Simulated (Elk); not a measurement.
## Energy-loss spectra of BAs at finite momentum

What would EELS show for BAs at finite q?

Program: Elk 11.2.3 (patched build). Level of theory: DFT, PBE, all-electron APW+lo, Dirac cores, scalar-relativistic bands, RPA, finite momentum transfer. Results are calculated unless marked as measured.

**1. Starting point**

Symmetry: F-43m, No. 216, cubic system. The conventional cell has a = 4.777 Å, b = 4.777 Å, c = 4.777 Å, α = 90.00°, β = 90.00°, γ = 90.00°. As has 4 B at 2.07 Å nearest. B has 4 As at 2.07 Å nearest. Farther neighbours are not listed.

**2. Ground state**

First the ground state: is it a metal or has it a gap?

This step: DFT, PBE, all-electron APW+lo, Dirac cores, scalar-relativistic bands, ground state (Elk 11.2.3 (patched build)).

elk.in

```
tasks
  0
  120

xctype
  20

nempty
  14

lorbcnd
  .true.

rgkmax
  7.0

swidth
  0.0018375

maxscl
  100

epsengy
  1e-05

sppath
  './'

avec
  0.000000000000 4.513610848669 4.513610848669
  4.513610848669 0.000000000000 4.513610848669
  4.513610848669 4.513610848669 0.000000000000

atoms
  2
  'As.in'
  1
  0.750000000000 0.750000000000 0.750000000000   0.000 0.000 0.000
  'B.in'
  1
  0.000000000000 0.000000000000 0.000000000000   0.000 0.000 0.000

ngridk
  12 12 12
```

Run with:

```
> OMP_NUM_THREADS=4 elk
```

Numbers of over 12 decimals in the logs are rounded to 6 here.

Log:

```text
┌─────────────────────────┐
│ Elk code version 11.2.3 │
└─────────────────────────┘

All units are atomic (Hartree, Bohr, etc.)

┌─────────────────────────────────────────────────┐
│ Ground-state run starting from atomic densities │
└─────────────────────────────────────────────────┘

Lattice vectors :
   0.000000000       4.513610849       4.513610849
   4.513610849       0.000000000       4.513610849
   4.513610849       4.513610849       0.000000000

Reciprocal lattice vectors :
 -0.6960264761      0.6960264761      0.6960264761
[...]
species : 1 (As)
   atom 1                    :    31.14782461     (  0.4734187921E-03)
  species : 2 (B)
   atom 1                    :    3.624722898     (  0.1879674291E-03)
 total in muffin-tins        :    34.77254751
 total calculated charge     :    37.99967049
 total charge                :    38.00000000
 error                       :   0.3295094009E-03

┌──────────────────────────────┐
│ Self-consistent loop stopped │
└──────────────────────────────┘

Warning : core states of species 1 leak from the muffin-tin :   0.4734187921E-03

Warning : core states of species 2 leak from the muffin-tin :   0.1879674291E-03

Wrote STATE.OUT
[key lines of the parts left out:]
total energy                :     -2285.9474260258
```

Run time: 23 s. Hardware: 4 threads of Arm Neoverse V1, shared host; peak memory 0.09 GiB.

Read-outs, printed or worked out from the files:

* total energy: -2286 Ha
* Fermi energy: 8.502 eV
* DOS at the Fermi level: 1.46e-6 states/eV/cell
* gap on the k-mesh: 1.196 eV
* direct gap on the mesh: 3.281 eV

There is a gap, 1.20 eV on this mesh (points off the mesh can give less).

**3. Loss at finite momentum**

The inverse dielectric function at finite momentum is what electrons and inelastic X-rays measure.

This step: DFT, PBE, all-electron APW+lo, Dirac cores, scalar-relativistic bands, RPA, finite momentum transfer (Elk 11.2.3 (patched build)).

Edit elk.in of step 2 so:

```diff
@@ -1,4 +1,12 @@
 tasks
-  0
-  120
+  320
+
+fxctype
+  1
+
+gmaxrf
+  2.2
+
+vecql
+  0.250000000000 0.000000000000 0.000000000000
 
@@ -17,9 +25,7 @@
 swidth
-  0.0018375
+  0.0036749
 
-maxscl
-  100
-
-epsengy
-  1e-05
+wplot
+  400 100 0
+  0.0 1.10248
```

Run with:

```
> OMP_NUM_THREADS=4 elk
```

Log:

```text
┌─────────────────────────────────┐
│ Elk code version 11.2.3 started │
└─────────────────────────────────┘

Info(readinput): the functional depends on the density's gradient
 muffin-tin radial points multiplied by    2.00000
 (not where nrmtscf is given)

┌────────────────────┐
│ Current task : 320 │
└────────────────────┘
Info(checkmt): changed muffin-tin radius of species 1 (As) from   2.4000 to   2.2051
Info(checkmt): changed muffin-tin radius of species 2 (B) from   1.8000 to   1.6538

Info(findsymcrys): atomic basis shift (lattice) :
  0.2500000000      0.2500000000      0.2500000000
See GEOMETRY.OUT for new atomic positions

Info(tddftlr):
 Dielectric tensor written to EPSILON_TDDFT.OUT
 Inverse written to EPSINV_TDDFT.OUT
 q-vector (lattice coordinates) :
  0.2500000000       0.000000000       0.000000000
 q-vector length :   0.3013883050

┌──────────────────┐
│ Elk code stopped │
└──────────────────┘
```

Elapsed: 99 s, on 4 threads; peak memory 0.05 GiB; 6.6 min of CPU time.

Read-outs, printed or worked out from the files:

| Quantity | Value |
| --- | --- |
| centre of weight of the strongest loss peak in the window | 22.21 eV |

|q| = 0.57 Å⁻¹. The momentum lies along (-0.58, 0.58, 0.58). The loss function −Im 1/ε(q,E), q = 0.57 Å⁻¹ by energy loss; read off at these points:

energy loss (eV), loss function −Im 1/ε(q,E), q = 0.57 Å⁻¹ and a bar:
```
        1       0.00 
        2       0.00 
        3       0.01 
        4       0.01 
        5       0.03 
        6       0.04 
        7       0.04 
        8       0.06 
        9       0.09 #
       10       0.11 #
       11       0.18 #
       12       0.24 ##
       13       0.32 ##
       14       0.35 ##
       15       0.50 ###
       16       0.53 ####
       17       0.74 #####
       18       1.01 #######
       19       1.24 #########
       20       1.77 ############
       21       2.45 #################
       22       4.33 ##############################
       23       3.12 ######################
       24       1.87 #############
       25       1.44 ##########
       26       0.85 ######
       27       0.62 ####
       28       0.57 ####
       29       0.41 ###
```

The loss function −Im 1/ε(q,E), q = 0.57 Å⁻¹ has its highest peak at 22.0 eV.

**4. Summary of results**

- centre of weight of the strongest loss peak in the window (loss at finite momentum, q = 0.57 per Å): 22.2 eV

**Reading.** At q = 0.57 Å⁻¹ the loss function has distinct maxima near 22.0 eV. Heights and fine structure depend on the k-mesh and the broadening typed. The window ends at 30 eV, and stronger loss can lie above it. Excitons are missing, and the PBE gap shifts the onset of loss.

[Machine, clock and banner lines and Python warnings are left out of the logs.]

[Logs are printed without paths, hosts, clocks, repeated set-up lines and the standing remarks that a program may print on its own settings, such as how far it seeks lower states.]

[Hosts, paths, dates, database ids (printed as entryN), source tags and the programs' standing remarks are cut or masked in the printed files.]
